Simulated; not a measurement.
# How TlCl (Pm-3m) expands on warming

Wanted: α(T), C_P(T) and B(T) of TlCl in the quasi-harmonic approximation.

Program: an electronic-structure code. Level of theory: DFT RPBE, scalar-relativistic, plane waves, PAW. Results are calculated unless marked as measured.

The database entry behind the starting cell differs from later determinations by our own check (0.1 to 0.3 % short, probably kX units), so it need not match the best structure at ambient conditions.

## Step 1: Starting point

It takes space group Pm-3m (No. 221, cubic). Conventional cell: a = 3.834 Å, b = 3.834 Å, c = 3.834 Å, α = 90.00°, β = 90.00°, γ = 90.00°. Nearest to Tl lie 8 Cl at 3.32 Å. Nearest to Cl lie 8 Tl at 3.32 Å. Farther neighbours and most contacts between anions are not listed.

As a file:

```cif
data_structure
_symmetry_space_group_name_H-M 'P 1'
_symmetry_Int_Tables_number 1
_cell_length_a 3.8340
_cell_length_b 3.8340
_cell_length_c 3.8340
_cell_angle_alpha 90.000
_cell_angle_beta 90.000
_cell_angle_gamma 90.000
_cell_volume 56.36
loop_
_atom_site_label
_atom_site_type_symbol
_atom_site_fract_x
_atom_site_fract_y
_atom_site_fract_z
_atom_site_occupancy
Tl1 Tl 0.00000 0.00000 0.00000 1
Cl2 Cl 0.50000 0.50000 0.50000 1
```

## Step 2: A first coarse run

A cheap single point shows whether the cell is a metal or an insulator and how far it is from rest; that sets the k-mesh and the occupations of what follows.

File input.yaml:

```yaml
crystal:
  lattice:
    - [3.834, 0.0, 0.0]
    - [0.0, 3.834, 0.0]
    - [0.0, 0.0, 3.834]
  atoms:
    - { symbol: Tl, position: [0.0, 0.0, 0.0] }
    - { symbol: Cl, position: [0.5, 0.5, 0.5] }
kpoints:
  mp_grid: { grid: [6, 6, 6] }
hamiltonian:
  xc: rpbe
scf:
  occupations: { method: gaussian, width: 0.1 }
  lower_state_search: "off"
output:
  forces: true
  stress: true
  eigenvalues: true
```

Launch:

```
dft run input.yaml --threads 8 --pin off --max-ram 16384MiB --backend cpu --events-out ev --progress --plain --runs-dir out
```

Numbers of over 12 decimals in the logs are rounded to 6 here.

What it wrote:

```text
Engine: dft, aarch64-unknown-linux-gnu
Pseudopotentials: kind: paw
Pseudopotential: Tl, paw, valence charge 13, recommended cutoff 420 eV (normal), Tl.paw
Pseudopotential: Cl, paw, valence charge 7, recommended cutoff 420 eV (normal), Cl.paw
Functional definition: RPBE
  parameter kappa = 0.804
  parameter beta = 0.066725
  exchange = rpbe_x(kappa = kappa, mu = beta*pi^2/3)
  correlation = pbe_c(beta = beta)
Crystal: 2 atoms, lattice volume = 56.358 Å³
Basis set: ecut = 420 eV, 1141 PW (Γ), exchange–correlation on 54×54×54 points (8 copies of the dense FFT grid, shifted against one another)
Bands: 14, of which v1, the nominal top of the filled ones, is band 10 counted from 1 (9 counted from 0)
Symmetry: 48 space group operations
Space group: Pm-3m (ITA 221), of the structure as read, at distance tolerance 3.8e-5 Å
k-points: 20 of 216
Non-local potential: Tl, projectors of the file, l = 0: 2, l = 1: 2, l = 2: 2, l = 3: 1
Non-local potential: Cl, projectors of the file, l = 0: 2, l = 1: 2, l = 2: 2
PAW form: soft (Blöchl's): semilocal exchange-correlation on the pseudo side does not see the compensation charge
PAW frozen core: Tl, regenerated for the run's functional, and the local potential with it (the file was generated under x = pbe(κ = 0.804, μ = 0.219515), c = pbe(β = 0.066725))
PAW frozen core: Cl, regenerated for the run's functional, and the local potential with it (the file was generated under x = pbe(κ = 0.804, μ = 0.219515), c = pbe(β = 0.066725))
PAW one-centre angular grid: Tl, 590 points (default); XC on 64 Gauss nodes
PAW one-centre angular grid: Cl, 110 points (default); XC on 64 Gauss nodes
Initial density: superposition of atomic densities (neutral atoms: chi_scale 0, normalization atom), corrected by the library's trained network
Initial wavefunctions: pseudopotential atomic-orbital guess
Functional: x = rpbe, c = pbe(β = 0.066725)
SCF iter   1: F=—  HF=-12544.332039 eV  |F-HF|=—  |Δ(HF+E_count)|=         —  Δρ=3.44e-3  dr2=8.88e-3  ethr=1.77e-3  ⟨swp⟩=6.0  Hψ=1558  notcnv=0
preconditioner: auto → none  [insulator: Δε(μ)=2.252 eV  Ē_g=13.610 eV  σ=0.100 eV  W_gap=1.00  n_scr=6 (ndim 8)  ℏωp=22.1 eV  f_vac=0.000  D(μ)=0.00/eV (n_scr^D=0)  ε∞_Penn≈3.6]
SCF iter   2: F=—  HF=-12544.330453 eV  |F-HF|=—  |Δ(HF+E_count)|=   1.59e-3  Δρ=1.80e-3  dr2=2.10e-3  ethr=4.44e-5  ⟨swp⟩=3.0  Hψ=642  notcnv=0
SCF iter   3: F=—  HF=-12544.329822 eV  |F-HF|=—  |Δ(HF+E_count)|=   6.31e-4  Δρ=5.96e-4  dr2=9.98e-5  ethr=1.05e-5  ⟨swp⟩=2.0  Hψ=369  notcnv=0
SCF iter   4: F=—  HF=-12544.329840 eV  |F-HF|=—  |Δ(HF+E_count)|=   1.72e-5  Δρ=1.97e-4  dr2=1.93e-5  ethr=4.99e-7  ⟨swp⟩=2.1  Hψ=434  notcnv=0
SCF iter   5: F=—  HF=-12544.329843 eV  |F-HF|=—  |Δ(HF+E_count)|=   3.86e-6  Δρ=1.89e-5  dr2=2.74e-7  ethr=9.64e-8  ⟨swp⟩=2.2  Hψ=409  notcnv=0
SCF iter   6: F=-12544.329843 eV  HF=-12544.329843 eV  |F-HF|=1.76e-8  |Δ(HF+E_count)|=   6.31e-8  Δρ=5.06e-6  dr2=2.30e-8  ethr=5.00e-10  ⟨swp⟩=5.8  Hψ=1364  notcnv=0
SCF 1 converged in 6 iterations: F = -12544.329843 eV  dr2 = 2.30e-8
  greatest PAW one-centre occupation: 0.968 electrons in one spin orbital (limit 2), on the Tl atom at site 0 (counted from 0), in its partial waves of l = 2
SCF converged after 6 iterations
Free energy (F): -12544.329843 eV
Harris-Foulkes:  -12544.329843 eV  (|F-HF|=1.76e-8)
Internal energy: -12544.329843 eV  (E = F + TS)
E sigma→0 (E₀):  -12544.329843 eV
Fermi energy:    6.466437 eV
--- Per-component energies (eV) ---
  E_band       = -36.322139
  E_kinetic    = 493.168741
  E_local      = -1192.249915  (includes V_loc(G=0)·N_el)
  E_nonlocal   = 345.548104
  E_hartree    = 423.392680
  E_xc         = -339.784797
  E_vxc        = -264.811481  (∫ρ·V_xc dr)
  E_paw        = -10838.848019  (= ΣΔE_a)
  E_vpaw       = -264.765301  (= ΣTr[D̂ρ^β])
  E_aug_tail   = 0.000122  (compensation charges beyond the density's cutoff)
  E_ewald      = -1435.613851
  E_core_change = 0.057091  (= ΣΔE_core)
  E_smearing   = -0.000000  (= −TS)
  E_closure    = 0.000000  (closes the sum)
  Σ components = -12544.329843   (vs F -12544.329843, Δ=0.00e0)
--- Forces (eV/Å), atoms counted from 1 ---
  atom   1  Tl    -0.00000000     0.00000000    -0.00000000
  atom   2  Cl     0.00000000     0.00000000     0.00000000
  max |Σ_I F_I| component: 2.93e-30 eV/Å
--- Stress (GPa, compression-positive) ---
        3.533560      -0.000000       0.000000
        0.000000       3.533560       0.000000
        0.000000       0.000000       3.533560
  P = ⅓ Tr σ = 3.5336 GPa (35.336 kbar)
--- Band table (eV; the first three rows and the last of 20) ---
  k-point 0: bands = [... 6 lower, 0.8698, 3.8260, 3.8260, 3.8260, 13.2593, 13.2593, 13.2593, 13.3009]
  k-point 1: bands = [... 6 lower, 0.6249, 3.9253, 3.9253, 4.0630, 11.1077, 12.9385, 12.9385, 13.4654]
  k-point 2: bands = [... 6 lower, 0.1766, 4.1350, 4.1350, 4.7294, 8.8114, 12.3078, 12.3078, 13.8971]
  k-point 19: bands = [... 6 lower, 3.2294, 3.3432, 3.3432, 3.3432, 8.0217, 8.0217, 8.0217, 18.3740]
```

It took 0.94 s on 8 threads of Arm Neoverse V1, shared host; peak memory 0.32 GiB; 2.1 s of CPU time.

The column dr2 measures how far the density is from self-consistency, as an energy; F and HF (Harris–Foulkes) agree once it is small.

Numbers from this step:

```
pressure          : 3.534 GPa
gap on the k-mesh : 2.231 eV
volume per atom   : 28.18 Å³/atom
```

The start is under 3.5 GPa at this level and looks like an insulator or semiconductor on this mesh.

## Step 3: Relaxation

The vibrations must be taken about the equilibrium of this functional, not about the starting cell, so the structure is relaxed.

input.yaml, the sections that differ from step 2:

```yaml
kpoints:
  mp_grid: { grid: [8, 8, 8] }
scf:
  occupations: { method: gaussian, width: 0.02 }
  lower_state_search: "off"
output:
  forces: true
  stress: true
  eigenvalues: true
  write_density: true
  write_potential: true
  elf: true
  volumetric_format: npy
relax:
  adjacent_minimum: "off"
  f_tol: 0.005
  max_steps: 80
  cell: { stress_tol: 0.05 }
# crystal, hamiltonian: as in step 2
```

What it wrote:

```text
[...]
Crystal: 2 atoms, lattice volume = 56.358 Å³
Basis set: ecut = 420 eV, 1141 PW (Γ), exchange–correlation on 54×54×54 points (8 copies of the dense FFT grid, shifted against one another)
Bands: 14, of which v1, the nominal top of the filled ones, is band 10 counted from 1 (9 counted from 0)
Symmetry: 48 space group operations
[...]
k-points: 35 of 512
[...]
SCF iter   1: F=—  HF=-12544.332335 eV  |F-HF|=—  |Δ(HF+E_count)|=         —  Δρ=3.43e-3  dr2=8.81e-3  ethr=1.77e-3  ⟨swp⟩=6.3  Hψ=2751  notcnv=0
[...]
SCF iter   6: F=-12544.330106 eV  HF=-12544.330107 eV  |F-HF|=2.91e-8  |Δ(HF+E_count)|=   5.35e-8  Δρ=6.35e-6  dr2=3.75e-8  ethr=5.00e-10  ⟨swp⟩=8.9  Hψ=3634  notcnv=0
SCF 1 converged in 6 iterations: F = -12544.330106 eV  dr2 = 3.75e-8
[...]
relax step   1: F+E_penalty+E_count = -12544.33010650 eV  Δ(F+E_penalty+E_count) = +0.000e0 eV  max|allowed force component| = 3.616e-31 eV/Å  Δτ_max = 0.0000 Å  P = +3.528 GPa  Ω = 56.358 Å³  (6 SCF iters, dr2 threshold 1.00e-7 eV, accepted)
Crystal: 2 atoms, lattice volume = 61.216 Å³
Basis set: ecut = 420 eV, 1213 PW (Γ), exchange–correlation on 54×54×54 points (8 copies of the dense FFT grid, shifted against one another)
[...]
iter 1 solved again at ethr=8.48e-5 eV; its pass at ethr=3.10e-3 eV (dr2=1.70e-2 eV) is discarded
[...]
SCF iter   6: F=-12544.401415 eV  HF=-12544.401415 eV  |F-HF|=6.36e-8  |Δ(HF+E_count)|=   3.32e-7  Δρ=6.80e-6  dr2=2.89e-8  ethr=1.00e-9  ⟨swp⟩=8.9  Hψ=3437  notcnv=0
SCF 2 converged in 6 iterations: F = -12544.401415 eV  dr2 = 2.89e-8
relax step   2: F+E_penalty+E_count = -12544.40141548 eV  Δ(F+E_penalty+E_count) = -7.131e-2 eV  max|allowed force component| = 4.404e-30 eV/Å  Δτ_max = 0.0000 Å  P = +1.387 GPa  Ω = 61.216 Å³  energy of the carried Pulay correction = -6.948e-4 eV  (6 SCF iters, dr2 threshold 2.00e-7 eV, accepted)
Crystal: 2 atoms, lattice volume = 64.831 Å³
Basis set: ecut = 420 eV, 1309 PW (Γ), exchange–correlation on 54×54×54 points (8 copies of the dense FFT grid, shifted against one another)
[...]
SCF iter   5: F=-12544.419566 eV  HF=-12544.419566 eV  |F-HF|=7.83e-8  |Δ(HF+E_count)|=   5.40e-6  Δρ=1.48e-5  dr2=1.69e-7  ethr=1.00e-9  ⟨swp⟩=10.6  Hψ=3754  notcnv=0
SCF 3 converged in 5 iterations: F = -12544.419566 eV  dr2 = 1.69e-7
  Residual-converged pass: ⟨swp⟩=1.1  Hψ=635  notcnv=0  max |occ|·‖R‖ = 7.0e-9 eV (tolerance 1.0e-8 eV)  dr2=1.69e-7  dr2_onsite=2.50e-8  max |Δocc| = 0.0e0
relax step   3: F+E_penalty+E_count = -12544.41956595 eV  Δ(F+E_penalty+E_count) = -1.815e-2 eV  max|allowed force component| = 2.671e-31 eV/Å  Δτ_max = 0.0000 Å  P = +0.321 GPa  Ω = 64.831 Å³  energy of the carried Pulay correction = -1.155e-3 eV  (5 SCF iters, dr2 threshold 2.00e-7 eV, accepted)
[...]
relax step   4: F+E_penalty+E_count = -12544.42074944 eV  Δ(F+E_penalty+E_count) = -1.183e-3 eV  max|allowed force component| = 6.594e-31 eV/Å  Δτ_max = 0.0000 Å  P = -0.005 GPa  Ω = 66.225 Å³  energy of the carried Pulay correction = -1.321e-3 eV  (5 SCF iters, dr2 threshold 2.00e-7 eV, accepted)
Basis set: ecut = 420 eV, 1309 PW (Γ), exchange–correlation on 60×60×60 points (8 copies of the dense FFT grid, shifted against one another)
[...]
SCF iter   1: F=—  HF=-12544.421727 eV  |F-HF|=—  |Δ(HF+E_count)|=         —  Δρ=1.81e-4  dr2=3.73e-6  ethr=4.36e-6  ⟨swp⟩=2.2  Hψ=3956  notcnv=0
eigensolver tolerance schedule: the retry pair's looser diagonalisation over-reported the residual by 232.97 of it (diagonalisation noise at 0.49 of the residual, at the tolerance the schedule requests for it); recorded, not acted on — ethr = c·dr2/N_el stays at c = 1.0e-1
[...]
SCF iter   2: F=—  HF=-12544.421806 eV  |F-HF|=—  |Δ(HF+E_count)|=   7.94e-5  Δρ=9.21e-5  dr2=8.31e-7  ethr=1.86e-8  ⟨swp⟩=2.0  Hψ=836  notcnv=0
[...]
SCF iter   6: F=-12544.421828 eV  HF=-12544.421828 eV  |F-HF|=4.00e-11  |Δ(HF+E_count)|=   1.04e-9  Δρ=1.45e-7  dr2=1.30e-11  ethr=1.00e-12  ⟨swp⟩=4.1  Hψ=2311  notcnv=0
SCF 5 converged in 6 iterations: F = -12544.421828 eV  dr2 = 1.30e-11
relax step   5: F+E_penalty+E_count = -12544.42182841 eV  Δ(F+E_penalty+E_count) = -1.079e-3 eV  max|allowed force component| = 3.533e-31 eV/Å  Δτ_max = 0.0000 Å  P = -0.012 GPa  Ω = 66.225 Å³  stress off target by 1.25e-2 GPa  SCF on the basis re-selected at this cell (its energy is not comparable with the rows above)  (6 SCF iters)
basis re-selected at this cell: Δ(F+E_penalty+E_count) = -1.079e-3 eV, ΔP = -0.008 GPa vs the last step (what re-selecting the basis moved, of the pressure what is left beyond the Pulay correction that the steps carried, after the strain that the cell walked since its last selection, with what the two solves' SCF thresholds leave and, on support functions, any second-order correction that the steps lacked; it is no measure of the basis error at this ecutwfc). The dense FFT grid was sized anew with the basis: this SCF ran on 30×30×30 points, the steps before it on 27×27×27, so part of this shift can come from that change (see relax.cell in the input reference). [rest of the remark cut]
SCF converged after 6 iterations
Free energy (F): -12544.421828 eV
[...]
Internal energy: -12544.421828 eV  (E = F + TS)
E sigma→0 (E₀):  -12544.421828 eV
Fermi energy:    4.660259 eV
[...]
--- Stress (GPa, compression-positive) ---
       -0.012489      -0.000000      -0.000000
       -0.000000      -0.012489       0.000000
       -0.000000       0.000000      -0.012489
  P = ⅓ Tr σ = -0.0125 GPa (-0.125 kbar)
--- Band table (eV; the first three rows and the last of 35) ---
  k-point 0: bands = [... 6 lower, -0.7945, 2.5134, 2.5134, 2.5134, 10.6603, 10.6603, 10.6603, 11.6866]
  k-point 1: bands = [... 6 lower, -0.8499, 2.5541, 2.5541, 2.5708, 9.4550, 10.5531, 10.5531, 11.7882]
  k-point 2: bands = [... 6 lower, -0.9882, 2.6551, 2.6551, 2.7761, 7.8398, 10.2867, 10.2867, 12.0827]
  k-point 34: bands = [... 6 lower, 1.0085, 2.1005, 2.1005, 2.1005, 6.5491, 6.5491, 6.5491, 15.5886]
--- Relaxed structure (4 steps of the walk, 4 accepted, 1 SCFs on fresh bases) ---
  F+E_penalty+E_count = -12544.42182841 eV   max|allowed force component| = 3.533e-31 eV/Å   (the final SCF, on the basis selected at the relaxed cell)
  cell:  # Å, volume = 66.2250 Å³
    - [4.045826, 0, 0]
    - [0, 4.045826, 0]
    - [0, 0, 4.045826]
  atoms:
    - { symbol: Tl, position: [0, 0, 0] }
    - { symbol: Cl, position: [0.5, 0.5, 0.5] }
```

Wall time 2.1 s (8 threads); peak memory 0.4 GiB.

Step by step:

```
step  energy less that of the first step (eV)  largest force component (eV/Å)  pressure (GPa)  volume (Å³)
   1                                   0.0000                          0.0000            3.53        56.36
   2                                  -0.0713                          0.0000            1.39        61.22
   3                                  -0.0895                          0.0000            0.32        64.83
   4                                  -0.0906                          0.0000            0.00        66.22
  5*                                  -0.0917                          0.0000           -0.01        66.22
```

Relaxation steps marked * repeat the geometry before them on a plane-wave basis chosen anew for their cell, so energy and pressure can jump there.

The run keeps the 48 symmetry operations that it works with, so distortions that break them were not tested.

```
conventional cell, symmetrised  before  after   change
                         a (Å)   3.834  4.046   +5.5 %
                         b (Å)   3.834  4.046   +5.5 %
                         c (Å)   3.834  4.046   +5.5 %
              volume (Å³/atom)   28.18  33.11  +17.5 %
```

Final coordinates:

```xyz
2
Lattice="4.0458 0.0000 0.0000 0.0000 4.0458 0.0000 0.0000 0.0000 4.0458" Properties=species:S:1:pos:R:3 pbc="T T T"
Tl    0.0000    0.0000    0.0000
Cl    2.0229    2.0229    2.0229
```

This step gave:

```yaml
pressure: -0.01249 GPa
gap_on_the_k_mesh: 2.590 eV
volume_per_atom: 33.11 Å³/atom
```

Valence density in the ac plane at fractional y = 0.500, with atoms of Cl within 0.2 Å of it. It is the smooth field of the valence electrons, not physical close to the nuclei.

Ten even steps from '_' (0.0 e/Å³) to '@' (1.7 e/Å³), each cell a mean:
```
____________________________
____________________________
____________......__________
________..::--==--::________
______..--++%%@@##++::______
______..==%%@@%%@@##--..____
______..**@@==..%%@@==..____
______..++@@##==@@%%--..____
______..--**@@@@%%++::______
________..--++**==--..______
__________..........________
____________________________
____________________________
____________________________
```
Columns run along a (4.0 Å), rows up along c (4.0 Å). Atoms in or near the plane, at fractional coordinates: Cl at (0.50, 0.50).

Electrostatic potential energy in the ac plane at fractional y = 0.500, with atoms of Cl within 0.2 Å of it. With pseudopotentials it is smooth inside the atoms' cores, unlike the true potential.

Ten even steps from '_' (-43 eV) to '@' (10 eV), each cell a mean:
```
@@@@@@@@@@@@@@@@@@@@@@@@@@@@
@@@@@@@@@@@@@@@@@@@@@@@@@@@@
@@@@@@@@@@@@@@@@@@@@@@@@@@@@
@@@@@@@@@@@@%%%%%%@@@@@@@@@@
@@@@@@@@%%**--::==##@@@@@@@@
@@@@@@@@##--____..==%%@@@@@@
@@@@@@@@**..______::%%@@@@@@
@@@@@@@@**::______--%%@@@@@@
@@@@@@@@%%++::..--**@@@@@@@@
@@@@@@@@@@%%****##%%@@@@@@@@
@@@@@@@@@@@@@@@@@@@@@@@@@@@@
@@@@@@@@@@@@@@@@@@@@@@@@@@@@
@@@@@@@@@@@@@@@@@@@@@@@@@@@@
@@@@@@@@@@@@@@@@@@@@@@@@@@@@
```
Columns run along a (4.0 Å; values clipped at the 3rd and 97th percentile), rows up along c (4.0 Å). Atoms in or near the plane, at fractional coordinates: Cl at (0.50, 0.50).

ELF in the ac plane at fractional y = 0.500, with atoms of Cl within 0.2 Å of it. It is the smooth field of the valence electrons, not physical close to the nuclei.

Ten even steps from '_' (0.02) to '@' (0.87), each cell a mean:
```
____________________________
________..::====--::________
______::++##%%%%%%##==..____
____..++%%@@@@@@@@@@##==____
____==##@@@@@@@@@@@@@@##::__
__..++%%@@@@%%##@@@@@@%%--__
__..**@@@@@@++--##@@@@%%==__
__..**%%@@@@**++%%@@@@%%==__
____==%%@@@@@@@@@@@@@@##::__
____::**%%@@@@@@@@@@%%++..__
______::**%%%%@@%%##++::____
________::==****++==..______
____________......__________
____________________________
```
Columns run along a (4.0 Å), rows up along c (4.0 Å). Atoms in or near the plane, at fractional coordinates: Cl at (0.50, 0.50).

The relaxation ends with a pressure of -0.01 GPa.

[end of part 1 of 3]

[Logs are printed without paths, hosts, clocks, repeated set-up lines and the standing remarks that a program may print on its own settings, such as how far it seeks lower states.]

[Hosts, paths, dates, database ids (printed as entryN), source tags and the programs' standing remarks are cut or masked in the printed files.]

[A step with changed settings may run another functional than the one named; its input shows which.]
